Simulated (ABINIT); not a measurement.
Na2H6Pt (Fm-3m), treated twice.

```cif
data_structure
_symmetry_space_group_name_H-M 'P 1'
_symmetry_Int_Tables_number 1
_cell_length_a 5.1326
_cell_length_b 5.1326
_cell_length_c 5.1326
_cell_angle_alpha 60.000
_cell_angle_beta 60.000
_cell_angle_gamma 60.000
_cell_volume 95.61
loop_
_atom_site_label
_atom_site_type_symbol
_atom_site_fract_x
_atom_site_fract_y
_atom_site_fract_z
_atom_site_occupancy
Na1 Na 0.75000 0.75000 0.75000 1
Na2 Na 0.25000 0.25000 0.25000 1
H3 H 0.77446 0.77446 0.22554 1
H4 H 0.22554 0.77446 0.22554 1
H5 H 0.77446 0.22554 0.22554 1
H6 H 0.22554 0.22554 0.77446 1
H7 H 0.77446 0.22554 0.77446 1
H8 H 0.22554 0.77446 0.77446 1
Pt9 Pt 0.00000 0.00000 0.00000 1
```

The cell and positions are those that the Materials Project relaxed with its own functionals (PBE, PBE+U or r2SCAN), kept fixed. Spin-orbit coupling is left out unless a run names it.

The first (ABINIT, G0W0 on LDA, norm-conserving files, 2×2×2 mesh, 84 bands, screening to 106.1 eV, Godby-Needs plasmon pole) moved the gap on the mesh from 3.34 eV to 5.54 eV.

**Question.** What gap does the second give (ABINIT, evGW on LDA, norm-conserving files, 2×2×2 mesh, 84 bands, screening to 106.1 eV, Godby-Needs plasmon pole, carried to self-consistency)?

6.19 eV, that is +0.65 eV from the first. Updating W too weakens the screening and widens the gap further.

A denser mesh or path gives a starting gap of 3.28 eV: the GW mesh misses a band edge, so its gaps are not the fundamental one.

The 2×2×2 mesh is coarse for this cell, which bears on the long-range parts of exchange and screening.

Wall times in the study that this comes from, which may hold more runs than are used here (ABINIT, LDA, Na2H6Pt, 9 atoms, cutoff 38 Ha), all on 4 MPI ranks of Intel Xeon Platinum 8488C (Sapphire Rapids), shared host:

| run | k-mesh | bands | screening cutoff | frequencies | runs | wall time |
| --- | --- | --- | --- | --- | --- | --- |
| SCF | 6×6×6 | – | – | – | 1 | 42 s |
| states at fixed density | 2×2×2 | 92 | – | – | 1 | 21 s |
| screening | 2×2×2 | 84 | 3.9 Ha | plasmon pole | 1 | 10 s |
| G0W0 self-energy | 2×2×2 | 84 | 3.9 Ha | plasmon pole | 1 | 7.2 s |
| screening, one cycle | 2×2×2 | 84 | 3.9 Ha | plasmon pole | 6 | 4.8 to 8.2 s each |
| evGW self-energy, one cycle | 2×2×2 | 84 | 3.9 Ha | plasmon pole | 3 | 17 s each |

Each time is that of one step. Some steps read the files of earlier runs, which need not all be listed here.

[Paths, hosts, dates, memory and timing lines, banners, echoed tables and standing remarks are left out of the program output.]

[Logs are printed without paths, hosts, clocks, repeated set-up lines and the standing remarks that a program may print on its own settings, such as how far it seeks lower states.]

[Runs of the session that timed out or met a known fault of the program may be left out.]

[Hosts, paths, dates, database ids (printed as entryN), source tags and the programs' standing remarks are cut or masked in the printed files.]

[G0W0 gaps are taken among the corrected bands and points alone; a level outside them can change the order at an edge.]

[Where the unnamed code stands beside ABINIT at settings called matched, ABINIT's density can come from a denser mesh and the files from another edition; pairs whose starting gaps differed by over 0.03 eV were left out, so agreement reads better than it is.]
